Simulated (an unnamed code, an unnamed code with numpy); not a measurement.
# Band extrema and thermoelectric coefficients of Bi2Se3 (Paraguanajuatite), part 2 of 3

How do electrons and holes move in Bi2Se3 (Paraguanajuatite)? Find the band edges, their curvature and the transport coefficients against doping.

unnamed code; DFT PBEsol, scalar-relativistic, plane waves, PAW.

So far, gap on the ground-state mesh (eV): step 2 (a first look on a coarse mesh) 0.144; step 3 (relaxing the structure) 0.123; step 4 (tighter thresholds) 0.122. The relaxed cell has a = 4.130, c = 28.615 Å (conventional setting).

### Step 5. Bands over the whole zone

Transport needs the bands over the whole zone. They are solved at fixed density on 12×12×12 points, with empty bands.

Input file input.yaml:

```yaml
crystal:
  lattice:
    - [2.06510873, 1.1922910811, 9.53835432]
    - [-2.06510873, 1.1922910811, 9.53835432]
    - [0.0, -2.3845821623, 9.53835432]
  atoms:
    - { symbol: Bi, position: [0.4002414184, 0.4002414184, 0.4002414184] }
    - { symbol: Bi, position: [0.5997585816, 0.5997585816, 0.5997585816] }
    - { symbol: Se, position: [1.0, 0.0, 0.0] }
    - { symbol: Se, position: [0.2116489415, 0.2116489415, 0.2116489415] }
    - { symbol: Se, position: [0.7883510585, 0.7883510585, 0.7883510585] }
kpoints:
  mp_grid: { grid: [12, 12, 12] }
  band_path:
    path:
      - [[0.0, 0.0, 0.0], [0.5, 0.0, 0.0], [0.5, 0.17708328, -0.17708328]]
      - [[0.82291672, 0.5, 0.17708328], [0.5, 0.5, 0.5], [0.0, 0.0, 0.0], [0.33854164, 0.0, -0.33854164]]
      - [[0.66145836, 0.33854164, 0.0], [0.5, 0.5, 0.0], [0.66145836, 0.66145836, 0.17708328], [0.5, 0.5, 0.5]]
    npoints: 8
hamiltonian:
  xc: pbesol
scf:
  occupations: { method: gaussian, width: 0.01 }
  n_extra_bands: 11
output:
  eigenvalues: true
  boltztrap: { nscf_kmesh: [12, 12, 12] }
checkpoint:
  read: start.run
  write: ck
  compress: false
  write_wavefunctions: false
  write_every: 100000
```

On the command line:

```console
$ dft run input.yaml --threads 16 --pin off --max-ram 61440MiB --backend cuda --events-out ev --progress --plain --runs-dir out
```

Numbers of over 12 decimals in the logs are rounded to 6 here.

The program printed:

```text
Warning: checkpoint.read: basis.xc_grid differs: saved 2, current 1 (points along each axis for each point of the dense box; where the key is left out runs that use forces, runs that use the stress, dielectric runs by a finite field, finite-displacement phonons, runs of phonons.displacement_patterns under a GGA or a meta-GGA, phonons by method: dfpt, dielectric runs by the response, runs on support functions, runs on [...]
[...]
GPU FFT provider: cuFFT
GPU libraries: cuBLAS 13.8.1, cuFFT 12.4.0, cuSOLVER 12.3.2
[...]
Crystal: 5 atoms, lattice volume = 140.913 Å³
Basis set: ecut = 420 eV, 2731 PW (Γ), FFT grids on a1−a3, a2−a3, a3
Bands: 50, of which v1, the nominal top of the filled ones, is band 39 counted from 1 (38 counted from 0)
Symmetry: 12 space group operations
[...]
k-points: 189 of 1728
[...]
GPU buffer pool allocated for 64800 grid points (all kernels)
[...]
SCF iter   1: F=—  HF=-40758.514709 eV  |F-HF|=—  |Δ(HF+E_count)|=         —  Δρ=1.79e-7  dr2=2.15e-11  ethr=4.52e-8  ⟨swp⟩=4.5  Hψ=72155  notcnv=0  defer=1
eigensolver tolerance schedule: the retry pair's looser diagonalisation over-reported the residual by 1637229.12 of it (diagonalisation noise at an unbounded share of the residual, at the tolerance the schedule requests for it); recorded, not acted on — ethr = c·dr2/N_el stays at c = 1.0e-1
[...]
SCF iter   2: F=-40758.514716 eV  HF=-40758.514716 eV  |F-HF|=7.28e-12  |Δ(HF+E_count)|=   7.43e-6  Δρ=1.12e-7  dr2=2.13e-11  ethr=1.00e-12  ⟨swp⟩=8.3  Hψ=44236  notcnv=0
SCF 1 converged in 2 iterations: F = -40758.514716 eV  dr2 = 2.13e-11
[...]
NSCF: frozen V_eff on 67 k-points, pencils in batches of 32, up to order 220
[...]
SCF converged after 2 iterations
Free energy (F): -40758.514716 eV
[...]
Internal energy: -40758.514716 eV  (E = F + TS)
E sigma→0 (E₀):  -40758.514716 eV
Fermi energy:    9.120735 eV
[...]
--- Band table (eV; the first three rows and the last of 189) ---
  k-point 0: bands = [... 35 lower, 7.2094, 7.8266, 7.8266, 9.0598, 9.1817, 10.3930, 10.3930, 11.1421, ... 7 higher]
  k-point 1: bands = [... 35 lower, 7.5274, 7.6893, 7.7859, 8.6224, 9.7701, 10.6261, 10.6365, 11.3950, ... 7 higher]
  k-point 2: bands = [... 35 lower, 7.7095, 7.7306, 7.9249, 8.3583, 10.3807, 10.7788, 11.0828, 11.2212, ... 7 higher]
  k-point 188: bands = [... 35 lower, 7.5015, 7.6264, 7.6264, 8.5299, 9.6729, 10.7032, 10.7032, 11.0595, ... 7 higher]
```

Elapsed: 2.6 s, on 1 × NVIDIA GB200 with 16 threads of Arm Neoverse V2, shared host; peak memory 1.2 GiB; 8.4 s of CPU time.

Electronic bands along the path, in eV, zero at the Fermi level of the run; v1 is the highest filled band, c1 the lowest empty one:

```tsv
point	v4	v3	v2	v1	c1	c2	c3	c4
Γ	-1.91	-1.29	-1.29	-0.06	0.06	1.27	1.27	2.02
halfway	-1.97	-1.34	-1.25	-0.61	1.08	1.85	2.06	2.68
L	-3.08	-2.29	-1.33	-0.64	0.70	1.78	2.87	3.02
halfway	-2.54	-2.26	-1.81	-1.40	2.13	2.45	3.07	3.16
B1	-2.76	-2.01	-1.17	-0.80	1.50	2.10	2.75	3.69
jump to B	-2.76	-2.01	-1.17	-0.80	1.50	2.10	2.75	3.69
halfway	-1.85	-1.78	-1.25	-1.09	1.75	2.18	2.35	2.55
Z	-1.62	-1.49	-1.49	-0.59	0.55	1.58	1.58	1.94
halfway	-1.79	-1.37	-1.37	-0.39	0.38	1.41	1.41	1.98
Γ	-1.91	-1.29	-1.29	-0.06	0.06	1.27	1.27	2.02
halfway	-2.67	-1.21	-0.78	-0.69	1.21	1.54	2.03	3.08
X	-3.12	-1.86	-1.34	-0.78	1.51	2.40	2.48	3.94
jump to Q	-3.12	-1.86	-1.34	-0.78	1.51	2.40	2.48	3.94
halfway	-3.21	-1.34	-0.88	-0.63	1.16	1.42	2.02	3.79
F	-2.02	-1.99	-1.76	-1.10	1.20	1.83	2.46	2.90
halfway	-2.28	-1.73	-1.72	-1.15	1.21	1.83	2.39	2.89
P1	-2.53	-1.63	-1.50	-1.25	1.20	1.89	2.22	2.87
halfway	-2.24	-1.58	-1.29	-0.50	0.94	1.80	2.40	2.75
Z	-1.62	-1.49	-1.49	-0.59	0.55	1.58	1.58	1.94
```

The path shows a direct gap of 0.12 eV (valence top at Γ, conduction bottom at Γ).

### Step 6. Search between mesh points

An extremum need not lie on a mesh point. Small steps around each candidate give slope and curvature, and a Newton step moves towards the true extremum.

input.yaml, the sections that differ from step 5:

```yaml
kpoints:
  mp_grid: { grid: [12, 12, 12] }
output:
  eigenvalues: true
  eigenstates:
    kpoints:
      - [0.166666667, 0.166666667, -0.5]
      - [0.190910138, 0.142423195, -0.5]
      - [0.180663641, 0.180663641, -0.527993949]
      - [0.278642765, 0.278642765, -0.388023901]
      - [0.193706745, 0.159421299, -0.519794711]
      - [0.173912034, 0.139626588, -0.480205289]
      - [0.262988448, 0.228703002, -0.420820941]
      - [0.104630331, 0.070344885, -0.579179059]
      [... 30 more points cut here ...]
# crystal, hamiltonian, scf, checkpoint: as in step 5
```

The program printed:

```text
[...]
GPU FFT provider: cuFFT
GPU libraries: cuBLAS 13.8.1, cuFFT 12.4.0, cuSOLVER 12.3.2
[...]
Crystal: 5 atoms, lattice volume = 140.913 Å³
Basis set: ecut = 420 eV, 2731 PW (Γ), FFT grids on a1−a3, a2−a3, a3
Bands: 50, of which v1, the nominal top of the filled ones, is band 39 counted from 1 (38 counted from 0)
Symmetry: 12 space group operations
[...]
k-points: 189 of 1728
[...]
GPU buffer pool allocated for 64800 grid points (all kernels)
[...]
SCF iter   2: F=-40758.514716 eV  HF=-40758.514716 eV  |F-HF|=7.28e-12  |Δ(HF+E_count)|=   7.43e-6  Δρ=1.12e-7  dr2=2.13e-11  ethr=1.00e-12  ⟨swp⟩=8.3  Hψ=44236  notcnv=0
SCF 1 converged in 2 iterations: F = -40758.514716 eV  dr2 = 2.13e-11
[...]
SCF converged after 2 iterations
Free energy (F): -40758.514716 eV
[...]
Internal energy: -40758.514716 eV  (E = F + TS)
E sigma→0 (E₀):  -40758.514716 eV
Fermi energy:    9.120735 eV
[...]
--- Band table (eV; the first three rows and the last of 189) ---
  k-point 0: bands = [... 35 lower, 7.2094, 7.8266, 7.8266, 9.0598, 9.1817, 10.3930, 10.3930, 11.1421, ... 7 higher]
  k-point 1: bands = [... 35 lower, 7.5274, 7.6893, 7.7859, 8.6224, 9.7701, 10.6261, 10.6365, 11.3950, ... 7 higher]
  k-point 2: bands = [... 35 lower, 7.7095, 7.7306, 7.9249, 8.3583, 10.3807, 10.7788, 11.0828, 11.2212, ... 7 higher]
  k-point 188: bands = [... 35 lower, 7.5015, 7.6264, 7.6264, 8.5299, 9.6729, 10.7032, 10.7032, 11.0595, ... 7 higher]
```

Wall time 2.5 s (1 × NVIDIA GB200 with 16 threads); peak memory 1.1 GiB.

### Step 7. Locating the extrema

input.yaml, the sections that differ from step 6:

```yaml
output:
  eigenvalues: true
  eigenstates:
    kpoints:
      - [0.191278315, 0.191278315, -0.506387354]
      - [0.199359472, 0.183197158, -0.506387354]
      - [0.195943973, 0.195943973, -0.51571867]
      - [0.228603681, 0.228603681, -0.469061987]
      - [0.200291675, 0.188863193, -0.512985591]
      - [0.193693438, 0.182264956, -0.499789116]
      - [0.223385576, 0.211957094, -0.479994334]
      - [0.170599537, 0.159171055, -0.532780373]
      [... 30 more points cut here ...]
# crystal, kpoints, hamiltonian, scf, checkpoint: as in step 6
```

The program printed:

```text
[...]
GPU FFT provider: cuFFT
GPU libraries: cuBLAS 13.8.1, cuFFT 12.4.0, cuSOLVER 12.3.2
[...]
Crystal: 5 atoms, lattice volume = 140.913 Å³
Basis set: ecut = 420 eV, 2731 PW (Γ), FFT grids on a1−a3, a2−a3, a3
Bands: 50, of which v1, the nominal top of the filled ones, is band 39 counted from 1 (38 counted from 0)
Symmetry: 12 space group operations
[...]
k-points: 189 of 1728
[...]
--- Band table (eV; the first three rows and the last of 189) ---
  k-point 0: bands = [... 35 lower, 7.2094, 7.8266, 7.8266, 9.0598, 9.1817, 10.3930, 10.3930, 11.1421, ... 7 higher]
  k-point 1: bands = [... 35 lower, 7.5274, 7.6893, 7.7859, 8.6224, 9.7701, 10.6261, 10.6365, 11.3950, ... 7 higher]
  k-point 2: bands = [... 35 lower, 7.7095, 7.7306, 7.9249, 8.3583, 10.3807, 10.7788, 11.0828, 11.2212, ... 7 higher]
  k-point 188: bands = [... 35 lower, 7.5015, 7.6264, 7.6264, 8.5299, 9.6729, 10.7032, 10.7032, 11.0595, ... 7 higher]
[key lines of the parts left out:]
SCF converged after 2 iterations
Free energy (F): -40758.514716 eV
Fermi energy:    9.120735 eV
```

It took 3.8 s on 1 × NVIDIA GB200 with 16 threads; peak memory 1.1 GiB; 6.1 s of CPU time.

### Step 8. Effective masses

Central differences along 13 directions give the curvature at each extremum. Two step lengths are used, which the caption names.

input.yaml, the sections that differ from step 7:

```yaml
output:
  eigenvalues: true
  eigenstates:
    kpoints:
      - [0.0, 0.0, 0.0]
      - [0.002629378, -0.002629378, 0.0]
      - [0.001518072, 0.001518072, -0.003036144]
      - [0.01214461, 0.01214461, 0.01214461]
      - [0.00293269, -0.000785812, -0.002146878]
      - [0.000785812, -0.00293269, 0.002146878]
      - [0.010446787, 0.006728285, 0.008587536]
      - [-0.006728285, -0.010446787, -0.008587536]
      [... 257 more points cut here ...]
# crystal, kpoints, hamiltonian, scf, checkpoint: as in step 7
```

The program printed:

```text
[...]
GPU FFT provider: cuFFT
GPU libraries: cuBLAS 13.8.1, cuFFT 12.4.0, cuSOLVER 12.3.2
[...]
Crystal: 5 atoms, lattice volume = 140.913 Å³
Basis set: ecut = 420 eV, 2731 PW (Γ), FFT grids on a1−a3, a2−a3, a3
Bands: 50, of which v1, the nominal top of the filled ones, is band 39 counted from 1 (38 counted from 0)
Symmetry: 12 space group operations
[...]
k-points: 189 of 1728
[...]
GPU buffer pool allocated for 64800 grid points (all kernels)
[...]
SCF iter   2: F=-40758.514716 eV  HF=-40758.514716 eV  |F-HF|=7.28e-12  |Δ(HF+E_count)|=   7.43e-6  Δρ=1.12e-7  dr2=2.13e-11  ethr=1.00e-12  ⟨swp⟩=8.3  Hψ=44236  notcnv=0
SCF 1 converged in 2 iterations: F = -40758.514716 eV  dr2 = 2.13e-11
[...]
SCF converged after 2 iterations
Free energy (F): -40758.514716 eV
[...]
Internal energy: -40758.514716 eV  (E = F + TS)
E sigma→0 (E₀):  -40758.514716 eV
Fermi energy:    9.120735 eV
[...]
--- Band table (eV; the first three rows and the last of 189) ---
  k-point 0: bands = [... 35 lower, 7.2094, 7.8266, 7.8266, 9.0598, 9.1817, 10.3930, 10.3930, 11.1421, ... 7 higher]
  k-point 1: bands = [... 35 lower, 7.5274, 7.6893, 7.7859, 8.6224, 9.7701, 10.6261, 10.6365, 11.3950, ... 7 higher]
  k-point 2: bands = [... 35 lower, 7.7095, 7.7306, 7.9249, 8.3583, 10.3807, 10.7788, 11.0828, 11.2212, ... 7 higher]
  k-point 188: bands = [... 35 lower, 7.5015, 7.6264, 7.6264, 8.5299, 9.6729, 10.7032, 10.7032, 11.0595, ... 7 higher]
```

Wall time 2.6 s (1 × NVIDIA GB200 with 16 threads); peak memory 1.3 GiB.

Numbers from this step:

| Item | Value |
| --- | --- |
| gap | 0.1219 eV |
| least direct gap at the extrema | 0.1219 eV |

Principal masses from central differences at 0.008 and 0.03 1/Å; none where several bands meet, where no mass tensor could be fitted or where the gap at the point is too small for a parabola; further search points (duplicates, points on the flank of a listed extremum, points without a mass tensor) are left out. Band extrema:

```tsv
band	point	k1	k2	k3	valleys in the zone	degeneracy	E - E_VBM (eV)	direct gap there (eV)	m1 (m_e)	m2 (m_e)	m3 (m_e)	DOS mass of one valley (m_e)	conductivity mass (m_e)	non-parabolicity (1/eV)
conduction	(0,0,0)	0	0	0	1	1	0.1219	0.1219	0.0786	0.0897	0.0897	0.0859	0.0857	3.9
conduction	(0.18,0.18,0.49)	0.1818	0.1818	0.4856	6	1	0.7278	1.064	0.107	0.152	0.542	0.207	0.169	1.1
conduction	(0,0,-0.5)	0	0	-0.5	3	1	0.7606	1.34	0.0955	0.15	3.77	0.378	0.173	0.99
valence	(0,0,0)	0	0	0	1	1	0	0.1219	0.078	0.143	0.143	0.117	0.112	5.8
```

Cartesian directions of the cell. Directional masses, by row:

```tsv
band	point	branch from the edge	offset from the edge (eV)	m along 100 (m_e)	m along 010 (m_e)	m along 001 (m_e)	m along 110 (m_e)	m along 101 (m_e)	m along 011 (m_e)	m along 111 (m_e)
conduction	(0,0,0)	1	0	0.0896	0.0896	0.0783	0.0896	0.0839	0.0841	0.0856
conduction	(0.18,0.18,0.49)	1	0	0.107	0.509	0.155	0.177	0.127	0.289	0.184
conduction	(0,0,-0.5)	1	0	0.0954	2.4	0.154	0.183	0.118	0.404	0.195
valence	(0,0,0)	1	0	0.143	0.143	0.0777	0.143	0.101	0.101	0.112
```

The refined gap is 0.122 eV, within a few meV of the value on the ground-state mesh. Spin–orbit coupling is left out, and with these heavy atoms it can move the edges and change the masses.

### Step 9. Boltzmann transport at constant relaxation time

Boltzmann transport with one relaxation time: doping only moves the chemical potential, and τ drops out of the Seebeck and Hall coefficients.

This step: DFT PBEsol, scalar-relativistic, plane waves, PAW (unnamed code with numpy post-processing).

This step gave:

- hole density-of-states mass at 300 K: 0.119 m_e, all valleys
- electron density-of-states mass at 300 K: 0.0988 m_e, all valleys; rough where light
- gap used: 0.1219 eV

(Continued in part 3 of 3.)

[Launcher and loader lines and one remark on files are left out of these logs.]

[Logs are printed without paths, hosts, clocks, repeated set-up lines and the standing remarks that a program may print on its own settings, such as how far it seeks lower states.]

[Hosts, paths, dates, database ids (printed as entryN), source tags and the programs' standing remarks are cut or masked in the printed files.]
